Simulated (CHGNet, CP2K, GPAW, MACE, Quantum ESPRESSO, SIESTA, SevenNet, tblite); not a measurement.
**BPO4 (I-4) (96 atoms) in GPAW**

Wanted: GPAW inputs and outputs for BPO4 (I-4) (96 atoms), checked against a plane-wave reference.

Method: the method is named at each step, in GPAW 26.7.0.

The database entry behind the starting cell is an old determination (1934), so it need not match the best structure at ambient conditions.

### 1. Starting point

The cell holds 96 atoms: 16 B, 16 P and 64 O. Cell: a = 8.664 Å, b = 8.664 Å, c = 13.280 Å, α = 90.0°, β = 90.0°, γ = 90.0°. It derives from BPO4 (I-4), repeated 2×2×2. BPO4, space group I-4, structure from the Crystallography Open Database, 2 x 2 x 2 conventional cells; every coordinate displaced by a Gaussian of 0.01 Å. Then every atom was moved at random, 0.02 Å r.m.s. a Cartesian component.

The yardstick, on the same geometry:

```
method                                           : Kohn-Sham DFT, PBE, SSSP efficiency 1.3.0 pseudopotentials, plane waves (Quantum ESPRESSO 7.5); sssp-pbe-1.3.0-efficiency, cutoffs 60/480 Ry, Γ point
r.m.s. force component                           : 1.295 eV/Å
longest force                                    : 7.436 eV/Å
pressure                                         : 9.621 GPa
gap (highest filled to lowest empty level) : 7.168 eV
time                                             : 4.9 min on 4 MPI ranks of Arm Neoverse N1, shared host
CPU time                                         : 19 min
```

### 2. PBE, LCAO dzp, h 0.18 Å

Method: Kohn-Sham DFT, PBE, PAW, atomic orbitals (dzp).

Contents of run.py:

```python
import numpy as np
from ase.io import read
from gpaw import GPAW, FermiDirac
from ase.parallel import parprint as print

atoms = read("structure.xyz")
atoms.calc = GPAW(
    mode="lcao",
    basis="dzp",
    h=0.18,
    xc="PBE",
    kpts={"size": (1, 1, 1), "gamma": True},
    occupations=FermiDirac(0.05),
    maxiter=200,
    symmetry={"point_group": False},
    txt="gpaw.txt",
)
energy = atoms.get_potential_energy(force_consistent=True)
forces = atoms.get_forces()
print(f"energy {energy:.6f} eV")
print("forces (eV/A)")
for i, (a, f) in enumerate(zip(atoms, forces)):
    print(f"{i:4d} {a.symbol:2s} {f[0]:10.5f} {f[1]:10.5f} {f[2]:10.5f}")
print(f"Fermi level {atoms.calc.get_fermi_level():.4f} eV")
for k in range(len(atoms.calc.get_ibz_k_points())):
    for s in range(atoms.calc.get_number_of_spins()):
        e = atoms.calc.get_eigenvalues(kpt=k, spin=s)
        n = np.searchsorted(e, atoms.calc.get_fermi_level())
        print(f"k {k} spin {s} levels about the Fermi level:", np.round(e[max(n - 6, 0):n], 4).tolist(), "|", np.round(e[n:n + 6], 4).tolist())
```

Contents of structure.xyz:

```xyz
96
Lattice="8.66400 0.00000 0.00000 0.00000 8.66400 0.00000 0.00000 0.00000 13.28000" Properties=species:S:1:pos:R:3 pbc="T T T"
B 0.01923 2.16141 1.67262
B 2.16635 8.63012 4.94547
P 8.65291 0.00182 13.25902
P 2.20854 2.15985 3.34696
O 0.55311 1.09860 0.86214
O 3.72708 3.22145 0.88073
O 1.10076 3.72283 5.74320
O 3.23973 0.58855 5.81930
O 2.79648 3.26217 4.19688
O 1.58439 1.00156 4.15983
O 3.30211 1.58413 2.48774
O 1.04462 2.81597 2.40434
B 0.00295 2.12840 8.28353
B 2.17657 0.01265 11.60194
P 8.65603 8.65326 6.63163
P 2.21201 2.20040 9.94752
O 0.57720 1.10509 7.46509
O 3.71088 3.18073 7.52724
O 1.13031 3.75541 12.37019
O 3.20837 0.62147 12.42649
O 2.80142 3.31103 10.77353
O 1.55337 1.03829 10.81696
O 3.31511 1.57052 9.11340
O 0.99731 2.74822 9.08259
B 8.65664 6.48717 1.68364
B 2.18619 4.32368 4.98093
P 8.64078 4.34846 13.27296
P 2.16834 6.49670 3.30486
O 0.57390 5.44220 0.85975
O 3.74909 7.56220 0.83186
O 1.08681 8.08689 5.81385
O 3.18125 4.93034 5.73683
O 2.76130 7.66946 4.19728
O 1.59452 5.41422 4.20617
O 3.29397 5.94203 2.48017
O 1.02339 7.11973 2.45189
B 0.00477 6.51619 8.29469
B 2.18610 4.36518 11.63076
P 0.00858 4.32845 6.63827
P 2.15205 6.47565 9.94778
O 0.60865 5.47218 7.49430
O 3.73141 7.55717 7.52259
O 1.08941 8.07935 12.40432
O 3.21764 4.91058 12.37908
O 2.76884 7.60491 10.83914
O 1.52980 5.34370 10.83143
O 3.28470 5.86778 9.12150
O 1.03448 7.09486 9.10742
B 4.34950 2.17657 1.67036
B 6.47911 8.66010 4.98279
P 4.34863 8.65490 13.27137
P 6.45988 2.19208 3.36210
O 4.94342 1.09478 0.88604
O 8.06731 3.23618 0.89401
O 5.45312 3.73210 5.78012
O 7.54790 0.61142 5.76644
[... 36 atom lines left out ...]
O 7.07771 7.64815 10.85042
O 5.87281 5.40270 10.84192
O 7.64962 5.89282 9.10317
O 5.36007 7.11505 9.08193
```

On the command line:

```sh
> OMP_NUM_THREADS=1 mpirun -np 2 gpaw python run.py > output.txt
```

Output:

```text
energy -677.362570 eV
forces (eV/A)
   0 B    -0.82908    0.22525   -0.26795
   1 B    -1.12277    1.43728    2.14295
   2 P    -1.62132   -0.52936    0.57564
   3 P    -3.70366    0.19956   -1.90878
   4 O     1.83770    1.07510    0.46524
   5 O    -0.72534   -0.30012   -0.03816
   6 O     1.10175   -1.01205   -0.39029
   7 O    -5.76859    3.09302   -3.97207
   8 O     1.22923    1.47420    0.76207
   9 O    -1.28386    0.88290   -0.25547
  10 O     1.11603   -1.80046   -0.90228
  11 O     2.53530   -0.01978    2.43804
  12 B     0.10706    0.56003    0.01677
  13 B    -0.32241   -0.00018    0.26234
  14 P    -1.97615    1.26873    0.07693
  15 P    -3.45467   -1.54770   -0.14688
  16 O     1.67421    1.19902    0.91359
  17 O    -0.83968    1.96776   -1.81131
  18 O    -1.18513   -1.37126    1.62280
  19 O     0.06266    0.77612    0.02409
  20 O     1.23341    1.36627    0.76394
  21 O    -0.24798    1.03211   -0.89180
  22 O     0.07897   -1.90736   -0.09610
  23 O     2.35237    0.92626    1.43785
[...]
88 O     0.41940   -0.23995   -0.45295
  89 O    -2.13054   -0.99626    0.82969
  90 O     0.69897   -1.72695   -0.37807
  91 O    -1.68815    2.01834   -0.91113
  92 O     2.11260   -2.51837   -2.30403
  93 O    -0.60550    0.11227   -0.48422
  94 O    -0.17447   -1.04667    0.30130
  95 O     1.59990    0.71055    1.31052
Fermi level 4.7737 eV
k 0 spin 0 levels about the Fermi level: [2.0792, 2.1013, 2.1354, 2.1492, 2.1921, 2.2526] | [9.7651, 10.3888, 10.4758, 10.5428, 10.5612, 10.6207]
```

gpaw.txt:

```text
Input parameters:
  mode=LCAO(),
  basis={'default': 'dzp'},
  h=0.18,
  kpts=MonkhorstPack(size=(1, 1, 1), gamma=True),
  maxiter=200,
  occupations=Occupations(name='fermi-dirac', width=0.05, fixmagmom=False),
  symmetry=Symmetry(point_group=False),
  xc=XC(name='PBE')
Unit cell  # Å
| periodic |        x |        y |         z |   lengths |    angles |
|----------|----------|----------|-----------|-----------|-----------|
|      yes | 8.664000 | 0.000000 |  0.000000 |  8.664000 | 90.000000 |
|      yes | 0.000000 | 8.664000 |  0.000000 |  8.664000 | 90.000000 |
|      yes | 0.000000 | 0.000000 | 13.280000 | 13.280000 | 90.000000 |
Number of symmetries: 1
Symmetry operations  # r_c * U_cc + t_c -> r_c
|   | kind |            matrix            |
|---|------|------------------------------|
| 0 |  E   |  1, 0, 0,  0, 1, 0,  0, 0, 1 |
BZ-sampling:
  Number of BZ points: 1
  Number of IBZ points: 1
  Monkhorst-Pack size: [1, 1, 1]
  Monkhorst-Pack shift: [0, 0, 0]
[... lines left out ...]
        l=0, rc=2.2969 Bohr: 2s-dz split-valence wave
        l=1, rc=2.8906 Bohr: 2p-dz split-valence wave
        l=2, rc=5.3906 Bohr: d-type Gaussian polarization
      Number of RI-basis functions 0
Reference energy: -290172.998888  # eV
eigensolver:
density mixing:
  MSR1-Mixer
occupation numbers:
  Fermi-Dirac:
    width: 0.0500  # eV
FastPoissonSolver using
    Stencil: 6*3+1=19 point O(h^6) finite-difference Laplacian
xc functional:
  name: PBE with 2 nearest neighbor stencil
interpolation: tri-quintic # 5. degree polynomial
convergence criteria:
- Maximum [total energy] change in last 3 cyles: 0.0005 eV / valence electron
- Maximum integral of absolute [dens]ity change: 0.0001 electrons / valence electron
- Maximum integral of absolute [eigenst]ate change: 4e-08 eV^2 / valence electron
maximum number of iterations: 200
SCF iterations
|iter     |      energy | eigst |  dens |
|---------|-------------|-------|-------|
|iter:   1| -725.787130 |      c|       |
|iter:   2| -713.702092 |      c| -0.85 |
|iter:   3| -676.667926 |      c| -0.90 |
|iter:   4| -677.178766 |      c| -1.56 |
|iter:   5| -677.366124 |      c| -1.87 |
|iter:   6| -677.363112c|      c| -2.95 |
|iter:   7| -677.362593c|      c| -3.38 |
|iter:   8| -677.362571c|      c| -3.91 |
|iter:   9| -677.362570c|      c| -4.44c|
Converged in 9 steps
Energy contributions relative to reference atoms: (reference = -290172.998888)
Energy contributions:
  Kinetic:         786.899810
  Coulomb:        -660.043023
  Zero:             10.357674
  External:          0.000000
  Xc:             -814.577030
  Entropy:          -0.000000
  Spinorbit:         0.000000
  ----------------------------
  Free energy:    -677.362570
  Extrapolated:   -677.362570
dipole moment: (18.765933, 27.613157, 69.700884)  # |e|*Ang
Fermi level: 4.774
Eigenvalues  # (at kpt = [0.000, 0.000, 0.000])
| band index |      eig [eV] | occ [0-2] |
|------------|---------------|-----------|
|          0 |       -19.681 |     2.000 |
|        ... |               |           |
|        248 |         2.014 |     2.000 |
|        249 |         2.026 |     2.000 |
[...]
|        263 |        10.756 |     0.000 |
|        ... |               |           |
|        311 |        12.856 |     0.000 |
Gap: 7.513 eV
Transition (v -> c):
  (s=0, k=0, n=255, [0.00, 0.00, 0.00]) -> (s=0, k=0, n=256, [0.00, 0.00, 0.00])
No difference between direct/indirect transitions
```

Banners, paths, timers and routine set-up lines are dropped from the logs unmarked, and long logs keep their key lines alone; longer cuts are marked.

Against the reference:

```
r.m.s. force component                           : 1.417 eV/Å
r.m.s. difference of force components            : 465.7 meV/Å
longest difference of force vectors              : 1424 meV/Å
force difference over r.m.s. force               : 35.96 %
slope of forces against the reference's          : 1.034
correlation of force components                  : 0.9449
gap (highest filled to lowest empty level) : 7.513 eV
gap difference                                   : 0.3443 eV
```

This run lies far from the reference in forces at the same functional.

Length of the force difference by element (eV/Å):

```csv
element,atoms,mean,most
B,16,0.11,0.26
O,64,0.97,1.4
P,16,0.18,0.39
```

Levels nearest the highest filled one (eV from it): -0.17, -0.15, -0.12, -0.10, -0.06, 0.00, 7.51, 8.14, 8.22, 8.29, 8.31, 8.37.

The surroundings of O24, picked at random, nearest first, numbered as they follow in the input and with coordinates relative to it.

```csv
atom,x,y,z,distance (Å),bonds,Fx,Fy,Fz (eV/Å)
O24,0.00,0.00,0.00,0.00,2,2.35,0.93,1.44
B13,-0.99,-0.62,-0.80,1.42,4,0.11,0.56,0.02
P16,1.21,-0.55,0.86,1.59,4,-3.45,-1.55,-0.15
O66,-1.55,0.47,-1.57,2.26,2,-1.89,-0.70,-0.02
O71,-2.03,-1.15,0.01,2.34,2,-0.68,-1.66,0.37
O17,-0.42,-1.64,-1.62,2.34,2,1.67,1.20,0.91
O22,0.56,-1.71,1.73,2.50,2,-0.25,1.03,-0.89
O21,1.80,0.56,1.69,2.54,2,1.23,1.37,0.76
O23,2.32,-1.18,0.03,2.60,2,0.08,-1.91,-0.10
```

Atoms are counted from 1 here, from 0 in the log.

Forces lie 36 % from the reference's.

The difference per atom is largest on O (0.97 eV/Å on average, against 0.18 on P).

### 3. PBE, LCAO sz(dzp), h 0.18 Å

Method: Kohn-Sham DFT, PBE, PAW, atomic orbitals (sz(dzp)).

run.py: that of step 2 with these lines changed.

```diff
@@ -3,3 +3,2 @@
 from gpaw import GPAW, FermiDirac
-from ase.parallel import parprint as print
 
@@ -8,3 +7,3 @@
     mode="lcao",
-    basis="dzp",
+    basis="sz(dzp)",
     h=0.18,
```

structure.xyz is that of step 2.

On the command line:

```sh
> OMP_NUM_THREADS=1 python run.py > output.txt
```

Output:

```text
energy -442.878217 eV
forces (eV/A)
   0 B    -0.96221    0.00142   -0.57419
   1 B    -1.39357    1.96141    3.38028
   2 P    -2.06982   -0.94176    0.76047
   3 P    -4.97022    0.33925   -2.09180
   4 O     3.81375    3.67420    2.63471
   5 O    -3.20797   -2.81606    1.95545
   6 O     3.57513   -3.20164   -2.56530
   7 O    -9.72535    5.31442   -7.05987
   8 O     3.52445    4.32484    3.03502
   9 O    -3.53085   -1.53088    1.42595
  10 O     4.03139   -3.93780   -3.19294
  11 O     1.08082    2.37370    1.03740
  12 B     0.03524    0.49508   -0.19044
  13 B    -0.43157   -0.25634    0.55251
  14 P    -2.52462    1.27994    0.12609
  15 P    -4.39755   -1.71932   -0.29834
  16 O     3.76940    3.79593    2.85195
  17 O    -3.00188   -0.18709   -0.17148
  18 O     0.79108   -3.46598   -0.07452
  19 O    -2.45684    3.04752   -1.84361
  20 O     3.56105    4.61737    3.17507
  21 O    -2.53931   -0.95128    0.60676
  22 O     2.66255   -4.27797   -2.03866
  23 O     0.33941    2.91902   -0.02661
[...]
88 O     2.83461    2.29647    1.54000
  89 O    -4.14618   -3.59896    2.81777
  90 O     3.39444   -3.88527   -2.31039
  91 O    -4.41723    4.16378   -3.18494
  92 O     4.21523   -0.81022   -0.89543
  93 O    -3.06505   -2.09848    1.49344
  94 O     2.53848   -3.39233   -1.76363
  95 O    -0.43908    2.96576   -0.20467
Fermi level 5.3727 eV
k 0 spin 0 levels about the Fermi level: [3.1209, 3.1573, 3.1745, 3.1964, 3.2683, 3.3081] | [9.6391, 10.2379, 10.262, 10.3643, 10.3993, 10.498]
```

gpaw.txt:

```text
Input parameters:
  mode=LCAO(),
  basis={'default': 'sz(dzp)'},
  h=0.18,
  kpts=MonkhorstPack(size=(1, 1, 1), gamma=True),
  maxiter=200,
  occupations=Occupations(name='fermi-dirac', width=0.05, fixmagmom=False),
  symmetry=Symmetry(point_group=False),
  xc=XC(name='PBE')
Unit cell  # Å
| periodic |        x |        y |         z |   lengths |    angles |
[... lines left out ...]
  Fermi-Dirac:
[... lines left out ...]
convergence criteria:
- Maximum [total energy] change in last 3 cyles: 0.0005 eV / valence electron
[... lines left out ...]
Converged in 9 steps
[... lines left out ...]
  Free energy:    -442.878217
  Extrapolated:   -442.878217
dipole moment: (18.841540, 27.736890, 70.088608)  # |e|*Ang
Fermi level: 5.373
Eigenvalues  # (at kpt = [0.000, 0.000, 0.000])
| band index |      eig [eV] | occ [0-2] |
|------------|---------------|-----------|
|          0 |       -20.406 |     2.000 |
|        ... |               |           |
|        248 |         3.063 |     2.000 |
|        249 |         3.113 |     2.000 |
[...]
|        263 |        10.673 |     0.000 |
|        ... |               |           |
|        311 |        14.031 |     0.000 |
Gap: 6.331 eV
Transition (v -> c):
  (s=0, k=0, n=255, [0.00, 0.00, 0.00]) -> (s=0, k=0, n=256, [0.00, 0.00, 0.00])
No difference between direct/indirect transitions
```

Compared with the plane-wave run:

| Item | Value |
| --- | --- |
| r.m.s. force component | 2.652 eV/Å |
| r.m.s. difference of force components | 2282 meV/Å |
| longest difference of force vectors | 6893 meV/Å |
| force difference over r.m.s. force | 176.2 % |
| slope of forces against the reference's | 1.046 |
| correlation of force components | 0.5105 |
| gap (highest filled to lowest empty level) | 6.331 eV |
| gap difference | -0.8372 eV |

This is a coarse setting, run to see what it loses.

Against the first run (36 %), the force difference from the reference is 176 %, with 384 basis functions against 1248: the smaller basis costs accuracy.

The difference per atom is largest on O (4.8 eV/Å on average, against 0.78 on P).

### 4. Side by side

Differences are against the plane-wave reference, forces as r.m.s. over components; share is that over the reference's r.m.s. force, slope the least-squares factor from reference forces to these. Total energies of different programs have different zeros and aren't compared.

```csv
run,"Δ force, r.m.s. (meV/Å)",share (%),slope,Δ gap (eV),cores,CPU time,memory (GiB)
reference,-,-,-,-,4,19 min,3.1
"GPAW PBE, LCAO dzp, h 0.18 Å",466,36.0,1.034,0.344,2,-,-
"GPAW PBE, LCAO sz(dzp), h 0.18 Å (coarse)",2282,176,1.046,-0.837,1,-,-
```

Rows marked coarse were listed beforehand as settings not expected to be converged; some can still land near the reference.

CPU time is summed over cores on a shared host, where runs went side by side, so it is rough. Memory under MPI is the largest rank's times the ranks.

A second geometry, displaced anew (every atom was moved at random, 0.08 Å r.m.s. a Cartesian component), gives an energy difference that all programs can be tested on. The reference puts it at 376.9 meV/atom.

```csv
run,energy less the first geometry's (meV/atom),error (meV/atom),force share at the second geometry (%)
"GPAW PBE, LCAO dzp, h 0.18 Å",394.6,17.7,10.7
"GPAW PBE, LCAO sz(dzp), h 0.18 Å",453.2,76.4,48.0
```

### 5. Results

```
nearest in forces : GPAW PBE, LCAO dzp, h 0.18 Å, 36 %
```

In words: The PBE run in local orbitals, coarse settings apart, differs by 36 % (GPAW PBE, LCAO dzp, h 0.18 Å); basis, grid and potentials can all enter. Runs with settings chosen to be coarse differ by 176 % (GPAW PBE, LCAO sz(dzp), h 0.18 Å), their programs' other errors included. Of the electronic-structure runs, GPAW PBE, LCAO dzp, h 0.18 Å comes nearest, at 36 %. At the same functional, gaps differ from the reference's 7.17 eV by between -0.84 and +0.34 eV. These are spacings on the run's k-points, which needn't hold the band edges. The energy difference between the two geometries, 377 meV/atom in the reference, is met best by GPAW PBE, LCAO dzp, h 0.18 Å (+17.7) and worst by GPAW PBE, LCAO sz(dzp), h 0.18 Å (coarse) (+76.4). In our tests on small cells the SSSP efficiency potentials stood apart from two norm-conserving sets, for C–F bonds most and for P–O bonds less, so differences between them and other runs here needn't be the other run's error. The published positions, changed by the recipe (random displacements or longer bonds to H), lie far from the minimum at this level of theory. The reference's pressure of 9.6 GPa belongs to a cell and atoms that aren't relaxed at this level. The electronic-structure runs sample only Γ, in a cell whose shortest periodic width is 9 Å.

[Also dropped from logs without a mark: logging warnings of Python, and SIESTA's first energy breakdown and zero terms.]

[Logs are printed without paths, hosts, clocks, repeated set-up lines and the standing remarks that a program may print on its own settings, such as how far it seeks lower states.]

[Hosts, paths, dates, database ids (printed as entryN), source tags and the programs' standing remarks are cut or masked in the printed files.]
